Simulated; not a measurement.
# The complex V_Li-H in LiF (Fm-3m) at charge 0, part 2 of 2

How does the lattice of LiF (Fm-3m) respond to V_Li-H at charge 0, and which states lie at the filling edge? The model is a cell of 54 host atoms with 1 Li taken out and 1 H put in.

Plane-wave PAW DFT, PBEsol; relaxation and single points of a defect supercell.

So far: Starting point; Relaxation, PBEsol.

### Step 2. Relaxation, PBEsol (continued)

Level of this step: plane-wave PAW DFT, PBEsol; relaxation of all atoms of a defect supercell; PAW set soft_1.

Relaxation path:

```
step  energy less that of the first step (eV)  largest force component (eV/Å)
   1                                   0.0000                          8.3270
   2                                  -1.1291                          5.1077
   3                                  -2.0499                          3.1296
   4                                  -2.6165                          1.7451
   5                                  -3.0227                          0.7996
   6                                  -3.2316                          0.4315
   7                                  -3.3260                          0.2197
   8                                  -3.3891                          0.0760
   9                                  -3.3951                          0.0200
  10                                  -3.3951                          0.0199
```

The atoms that moved most (Å, from the sites as typed, ahead of the random displacement, the mean shift of all atoms taken out):

```
atom      dx      dy      dz  length
 H54  -0.004  -0.006   0.993   0.993
 F28   0.004   0.001  -0.192   0.192
 F32   0.002  -0.172  -0.017   0.173
 F44  -0.171   0.002  -0.015   0.172
 F34   0.168  -0.001  -0.022   0.170
 F46  -0.001   0.169  -0.019   0.170
 F50  -0.003  -0.001   0.150   0.150
Li13   0.043   0.002  -0.062   0.075
```

The largest force component ends at 0.0199 eV/Å, within the tolerance of 0.02 eV/Å. The energy fell by 3.40 eV, counted from the randomly displaced start.

Neighbours of the ideal centre at the end:

```
atom  distance (Å)
 H54         0.025
 F50         2.158
 F34         2.166
 F32         2.173
 F46         2.174
 F44         2.180
 F28         2.190
Li13         2.767
Li37         2.772
Li21         2.774
Li35         2.779
Li15         2.780
Li39         2.780
Li52         2.783
Li49         2.785
 Li9         2.786
```

Neighbours of the added atoms: H54: F28 2.17, F32 2.17, F44 2.17 Å.

### Step 3. Single point

Defect states can disperse in a cell of this size, so the energy is taken again at a 2×2×2 shifted mesh, on the relaxed structure. This run also reports how far each state near the gap is spread, and the spin density at the nuclei.

The sampling is now a 2×2×2 shifted mesh.

File q0_M2.point/input.yaml:

```yaml
crystal:
  checkpoint: "../q0_M2.relax_smeared.run"
  host: checkpoint
basis:
  ecutwfc: 420
  xc_grid: 2
hamiltonian:
  xc: pbesol
  pseudopotentials: { kind: paw, paw: { folder: soft_1 }, xc_functional: pbe }
kpoints:
  mp_grid: { grid: [2, 2, 2], shift: [0.5, 0.5, 0.5] }
magnetization:
  spin_polarized: true
  initial_magnetization: 2
  spin_locking: { lock_magnetization: hard }
scf:
  occupations: { method: fermi_dirac, width: 0.01 }
  max_iter: 100
output:
  forces: true
  eigenvalues: true
  charged_corrections:
    epsilon: 2.09
    static_epsilon: 9.46
    defect_position: [0.666667, 0.666667, 0.333333]
  eigenstates: { localisation: true }
  populations: true
  efg: {}
  band_densities: [{ bands: [v1, v1] }, { bands: [c1, c1] }]
  write_density: true
  write_potential: true
  volumetric_format: npy
checkpoint:
  read: "../q0_M2.relax_smeared.run"
  write: "../q0_M2.point.run"
  compress: false
  write_wavefunctions: false
  write_every: 100000
```

Run with:

```
dft run input.yaml --threads 4 --pin off --max-ram 7536MiB --backend cpu --events-out ev --progress --plain --runs-dir out
```

Numbers of over 12 decimals in the logs are rounded to 6 here.

Output:

```text
[...]
crystal.checkpoint: the structure is that of <dir>, a `relax` run, at its step 10: its result, under pbesol at a charge of 0 e; 54 atoms read, 0 with a starting moment; crystal.structure_sha256 for this input is
[...]
Crystal: 54 atoms, lattice volume = 434.138 Å³
Basis set: ecut = 420 eV, 8441 PW (Γ), exchange–correlation on 120×120×120 points (8 copies of the dense FFT grid, shifted against one another)
Bands: 189, of which v1, the nominal top of the filled ones, is band 134 counted from 1 (133 counted from 0)
Symmetry: 1 space group operations
[...]
k-points: 4 of 8 (time reversal used)
[...]
Starting moments: Σ|m| = 2 μB on 54 of 54 sites; this step starts from the density that it was given
[...]
SCF iter  15: F=-26980.168375 eV  HF=-26980.168375 eV  |F-HF|=2.92e-9  |Δ(HF+E_count)|=  8.40e-10  Δρ=8.05e-7 (↑1.62e-7 ↓8.05e-7)  dr2=3.49e-9  dr2_m=5.81e-10  M=2.000 μB ∫|m|=2.057 μB  ethr=5.43e-12  ⟨swp⟩=5.0  Hψ=4739  notcnv=0
SCF 1 converged in 15 iterations: F = -26980.168375 eV  dr2 = 3.49e-9
[...]
SCF converged after 15 iterations
Stability checked in part: among states of this total moment the steps that led to this state did not find it unstable. No probe was made; neither looks for a lower state of another moment (fixed_total_moment; see scf.lower_state_search)
Magnetization: 2.0000 μB (135.0000 up, 133.0000 down)
Absolute magnetization: 2.0566 μB (∫|ρ↑−ρ↓|, with the PAW one-centre terms)
[...]
Per-site moments (μB) at R_I (Å): [(0.000772733, 0.770029), (0.037970, 0.823838), (-0.000174351, 0.823838), [... 51 left out ...]
Free energy (F): -26980.168375 eV
[...]
Internal energy: -26980.161694 eV  (E = F + TS)
E sigma→0 (E₀):  -26980.165035 eV
Entropy (-TS):   -0.006682 eV (-0.124 meV/atom)
Fermi energy:    2.856738 (↑ 7.595496, ↓ 0.876599) eV
[...]
--- Forces (eV/Å), atoms counted from 1 ---
  atom   1  Li    -0.02470887     0.00594277     0.01709907
  atom   2  F     -0.00143822    -0.00452604     0.00109309
  [... 10 atoms left out ...]
  atom  13  Li    -0.00558475    -0.00372074     0.00846387
  [... 7 atoms left out ...]
  atom  21  Li    -0.01337114     0.00441572     0.00162384
  [... 6 atoms left out ...]
  atom  28  F     -0.00689391     0.01095093     0.02064832
  [... 3 atoms left out ...]
  atom  32  F      0.00907391     0.01839851     0.01004165
  [... 1 atom left out ...]
  atom  34  F     -0.01558645    -0.00689284     0.00502985
  [... 2 atoms left out ...]
  atom  37  Li    -0.00058971     0.01477008    -0.01705341
  [... 6 atoms left out ...]
  atom  44  F      0.02042260     0.00709568    -0.00754939
  [... 1 atom left out ...]
  atom  46  F     -0.00906187    -0.02129767    -0.01174439
  [... 3 atoms left out ...]
  atom  50  F      0.00617428    -0.00736875    -0.01783079
  [... 3 atoms left out ...]
  atom  54  H      0.00227394     0.00587054     0.00919571
  max |Σ_I F_I| component: 5.66e-6 eV/Å
--- PAW observables at the nuclei: V_zz in 10²¹ V/m², potentials from the cell's mean, atoms counted from 1 ---
  [... 24 lines on atoms farther from the defect left out ...]
  atom  13  Li V_zz =    -0.023870   η = 0.4433   by run symmetry: allowed
            electrostatic potential = -166.481415 V   contact ρ = 92.996946 e/Å³   contact ρ_s (e/Å³): all electrons -0.003480, valence -0.003467
  [... 14 lines on atoms farther from the defect left out ...]
  atom  21  Li V_zz =    -0.022971   η = 0.4351   by run symmetry: allowed
[...]
atom  28  F  V_zz =    -1.484857   η = 0.7747   by run symmetry: allowed
[...]
atom  32  F  V_zz =    -1.431957   η = 0.5816   by run symmetry: allowed
[...]
atom  34  F  V_zz =    -1.470211   η = 0.7970   by run symmetry: allowed
[...]
atom  37  Li V_zz =    -0.022854   η = 0.3982   by run symmetry: allowed
[...]
atom  44  F  V_zz =    -1.478632   η = 0.7874   by run symmetry: allowed
[...]
atom  46  F  V_zz =    -1.425742   η = 0.5680   by run symmetry: allowed
[...]
atom  50  F  V_zz =    -1.496652   η = 0.8295   by run symmetry: allowed
[...]
atom  54  H  V_zz =    -0.001425   η = 0.9608   by run symmetry: allowed
[...]
--- Band table (eV; the first three rows and the last of 8) ---
[...]
[... further k-points left out ...]
--- Löwdin populations: 54 sites ---
  site symbol       q [e]    m [muB]
     0     Li      2.2219    -0.0002
     1      F      7.6917     0.0406
  [... 10 atoms left out ...]
    12     Li      2.2228     0.0025
  [... 7 atoms left out ...]
    20     Li      2.2228     0.0025
  [... 6 atoms left out ...]
    27      F      7.6628     0.1005
  [... 3 atoms left out ...]
    31      F      7.6634     0.0997
  [... 1 atom left out ...]
    33      F      7.6636     0.0993
  [... 2 atoms left out ...]
    36     Li      2.2227     0.0025
  [... 6 atoms left out ...]
    43      F      7.6634     0.0997
  [... 1 atom left out ...]
    45      F      7.6640     0.0986
  [... 3 atoms left out ...]
    49      F      7.6628     0.1002
  [... 3 atoms left out ...]
    53      H      1.0035     0.8164
  spilling = 0.005681 (of n_electrons = 268.000000)
--- Band densities, each state counted as filled ---
  window                                       electrons  max residual (eV)  cut levels
  bands: [v1, v1]                    1.000000 + 1.000000             9.0e-9           0
  bands: [c1, c1]                    1.000000 + 1.000000             1.4e-4           0
```

It took 89 s on 4 threads of Arm Neoverse V1, shared host; peak memory 1.9 GiB.

In the SCF lines HF is the Harris–Foulkes energy and dr2 the Hartree energy of the density residual, in eV; the loop may stop once dr2 is under the threshold and the program's other checks hold. Hψ counts applications of the Hamiltonian.

Under PBEsol at a 2×2×2 shifted mesh the largest force component on this structure is 0.03 eV/Å.

States next to the filling edge at the first k-point, on the run's own zero (eigenstates.tsv). The participation number counts the atoms that a state is spread over, of 54; bands count from 0.

```
spin  band  energy (eV)  occupation  participation  largest share on  share
down   127        0.699        1.00           23.7               F22   0.08
down   128        0.705        1.00           23.3               F10   0.07
down   129        0.725        1.00           22.0               F32   0.07
down   130        0.832        0.99           13.1               F46   0.16
down   131        0.834        0.99           12.8               F28   0.13
down   132        0.884        0.32           20.1               F32   0.10
down   133        0.890        0.21           19.6               F50   0.09
down   134        8.049        0.00            2.8               H54   0.59
down   135       10.451        0.00           47.5                F6   0.04
down   136       11.329        0.00           48.3               Li5   0.03
down   137       11.617        0.00           45.0               Li5   0.03
  up   129        0.632        1.00           20.3               F10   0.08
  up   130        0.667        1.00           22.0               F12   0.07
  up   131        0.670        1.00           22.1               F46   0.08
  up   132        0.761        1.00           27.6               F50   0.05
  up   133        0.763        1.00           28.0               F46   0.05
  up   134        4.790        1.00            2.2               H54   0.67
  up   135       10.357        0.00           49.5                F6   0.04
  up   136       11.298        0.00           49.3               Li5   0.03
  up   137       11.605        0.00           46.6               Li5   0.03
  up   138       11.716        0.00           43.6               F18   0.04
  up   139       11.720        0.00           43.6               F24   0.03
```

Löwdin populations of the atoms near the centre, and their excess over far atoms of the same element, which can also hold differences between inequivalent host sites (the log counts sites from 0):

```
atom  distance from the centre (Å)  electrons  excess
 H54                          0.03      1.003       -
 F50                          2.16      7.663  -0.035
 F34                          2.17      7.664  -0.034
 F32                          2.17      7.663  -0.035
 F46                          2.17      7.664  -0.034
 F44                          2.18      7.663  -0.035
 F28                          2.19      7.663  -0.035
Li13                          2.77      2.223   0.002
```

The largest moments in the atoms' spheres: H54 0.67, F28 0.10, F50 0.10, F44 0.10, F32 0.10, F34 0.10 μB.

Isotropic hyperfine couplings from the contact spin densities (Fermi contact term with core polarisation, no dipolar part), the largest:

```
atom  isotope  distance from the centre (Å)  contact spin density (e/Å³)  A (MHz)
 H54       1H                          0.03                         2.10    696.7
 F28      19F                          2.19                        0.485    151.2
 F32      19F                          2.17                        0.482    150.2
 F44      19F                          2.18                        0.479    149.3
 F34      19F                          2.17                        0.472    147.0
 F46      19F                          2.17                        0.468    145.8
 F50      19F                          2.16                        0.463    144.4
 F12      19F                          4.48                       0.0118      3.7
 F18      19F                          4.47                       0.0114      3.6
  F2      19F                          4.48                       0.0105      3.3
```

Spin density in the ac plane at fractional y = 0.667, through the centre, with atoms of Li and H within 0.45 Å of it.

Ten even steps from '_' (0.00 × 1e-1 e/Å³) to '@' (9.42 × 1e-1 e/Å³), each cell a mean:
```
________________________________________________
________________________________________________
________________________________________________
________________________________________________
________________________________________________
________________________________________________
________________________________________________
________________________________________________
________________________________________________
________________________________________________
________________________________________________
________________________________________________
________________________________________________
____________________________....________________
____________________________::==--..____________
____________________________::%%@@--____________
____________________________..==##==..__________
______________________________..::::..__________
________________________________________________
________________________________________________
________________________________________________
________________________________________________
________________________________________________
________________________________________________
```
Columns run along a (8.5 Å), rows up along c (8.5 Å). Atoms in or near the plane, at fractional coordinates: Li at (0.99, 0.01), Li at (0.99, 0.33), Li at (0.00, 0.67), Li at (0.33, 0.00), Li at (0.34, 0.33), Li at (0.34, 0.66), Li at (0.67, 0.01), Li at (0.67, 0.66), H at (0.67, 0.33).

Electrostatic potential energy in the ac plane at fractional y = 0.667, through the centre, with atoms of Li and H within 0.45 Å of it. With pseudopotentials it is smooth inside the atoms' cores, unlike the true potential.

Values in eV, 13 rows by 16 columns, each cell a mean:
```
-17  -4   6   7   0 -17 -13   4   7   5 -10 -17   0   7   6  -5
  5   5   7   8   7   5   4   6   8   8   6   5   5   7   8   7
  6   8   8   7   5   6   7   7   7   5   5   7   8   7   5   4
-12   4   7   5 -10 -15   0   7   6  -6 -17  -4   6   7   0 -18
-26  -7   6   6  -6 -25 -18   4   7  -1 -23 -22   1   7   4 -14
 -1   1   6   8   6   0  -3   4   8   7   2  -3   3   7   7   5
  7   7   7   7   6   7   7   8   9   9   9   8   7   7   6   6
 -2   6   8   5  -6  -8   4   8   9   7   3   8   9   7   0 -10
-25  -2   7   6 -10 -28 -14   5   9   6 -19  -8   8   8   1 -22
-10  -2   6   8   5  -6  -8   4   8   9   5   3   8   9   7   0
  6   6   7   7   7   7   6   7   7   7   8   9   9   9   8   7
  3   7   7   5  -1   1   6   8   6   0  -2   5   8   7   2  -3
-20   1   7   4 -15 -25  -6   6   6  -6 -26 -16   4   7  -1 -24
```
Columns run along a (8.5 Å; values clipped at the 3rd and 97th percentile), rows up along c (8.5 Å). Atoms in or near the plane, at fractional coordinates: Li at (0.99, 0.01), Li at (0.99, 0.33), Li at (0.00, 0.67), Li at (0.33, 0.00), Li at (0.34, 0.33), Li at (0.34, 0.66), Li at (0.67, 0.01), Li at (0.67, 0.66), H at (0.67, 0.33).

Valence density in the ac plane at fractional y = 0.667, through the centre, with atoms of Li and H within 0.45 Å of it. It is the smooth field of the valence electrons, not physical close to the nuclei.

Ten steps, logarithmic in the rise over the least value, from '_' (0.1 e/Å³) to '@' (7.2 e/Å³), each cell a mean:
```
%%**..______..##@@##::________**%%##::______..**
==--____....__::====..__....__..----..__........
________......__________......__________......__
__________....____________....____________....__
__......__________......____________....________
..__....______..____......__....____....____..::
**::________--****::__..____==##**::__..____==##
@@**..______==%%@@##..______==@@@@**________==@@
@@##::______..##@@%%--______::##@@##::______::**
====..__....__..++++::________::++++..__....__..
________......__________________________......__
__________....____________________________....__
__......________________________________________
____....____..::..________..::::..__________..::
**..________==####::______..--==--::________++##
@@**________==%%@@##..____..--++++--..______++@@
@@##..______..**@@%%::______..==++==::______::##
++==..__....__..==++..________..----..________::
________......__________________......__________
____..____....______..__________________________
__......__________......________________________
..__....____..::..__......__::--::__________::--
##::__..____==##**::__..____==%%##--______..++%%
@@**________++@@@@**..______==@@@@##..______++@@
```
Columns run along a (8.5 Å), rows up along c (8.5 Å). Atoms in or near the plane, at fractional coordinates: Li at (0.99, 0.01), Li at (0.99, 0.33), Li at (0.00, 0.67), Li at (0.33, 0.00), Li at (0.34, 0.33), Li at (0.34, 0.66), Li at (0.67, 0.01), Li at (0.67, 0.66), H at (0.67, 0.33).

From the caveats of place-levels on the PBEsol run of this state at a 2×2×2 shifted mesh, each cut to its opening words:

- charge 0 (2 μB): its alignment with the host at atomic sites is doubtful: the cell is too small to show whether the defect's potential has decayed: take a larger one
- charge 0 (2 μB): its moments are held at its close (magnetization.spin_locking), by a field of 1.973 eV a Bohr magneton, and its energy and levels are of the state that this [...]

### Step 4. Results

| Property | Result |
| --- | --- |
| charge | 0 |
| total moment | 2.00 μB, locked in the input |
| energy over the lowest state of this charge, uncorrected | 6.26 eV |
| energy gained in the first finished relaxation of this state as set up | 3.40 eV, from the start as set up |
| largest displacement from the places given at the start | 0.99 Å |
| atoms nearest to the centre | H 0.03, F 2.16, F 2.17, F 2.17, F 2.17, F 2.18, F 2.19 Å |
| states at the filling edge | filled in part |
| largest moment in an atom's sphere | 0.67 μB on H54 |

**Reading.** At charge 0 the cell relaxes by 3.40 eV from its start (a figure that depends in part on that start) in its first finished relaxation; after the last one (PBEsol) atoms stand up to 0.99 Å from the places given at the start. place-levels (PBEsol) holds charge 0 at 0 μB (lowest) and 2 μB (6.26 eV over the lowest), and puts (+1/0) at 0.00 eV (with band filling) above the valence top, with a gap of 9.06 eV. Another run of this charge, with another spin or start, lies 6.26 eV lower under PBEsol at a 2×2×2 shifted mesh, so this is not the ground state. The energy fell by 3.395 eV from the randomly displaced start; against the sites as typed, H54 ends farthest off, by 0.99 Å, once the mean shift is taken out. Under PBEsol at a 2×2×2 shifted mesh, some levels at the filling edge are filled in part, under a smearing of 0.01 eV. Fixed occupations did not converge here, and a width of 0.01 eV did. Keep in mind: the images are only 8.5 Å apart; PBEsol makes the gap too small and tends to spread out bound carriers.

[Logs are printed without paths, hosts, clocks, repeated set-up lines and the standing remarks that a program may print on its own settings, such as how far it seeks lower states.]

[Hosts, paths, dates, database ids (printed as entryN), source tags and the programs' standing remarks are cut or masked in the printed files.]

[A defect's name tells the site on which it was built; relaxed atoms can leave that site.]

[For some hosts the program warned that the k-mesh of the response run may be too coarse for force constants and the static dielectric constant; such warnings are not shown here.]
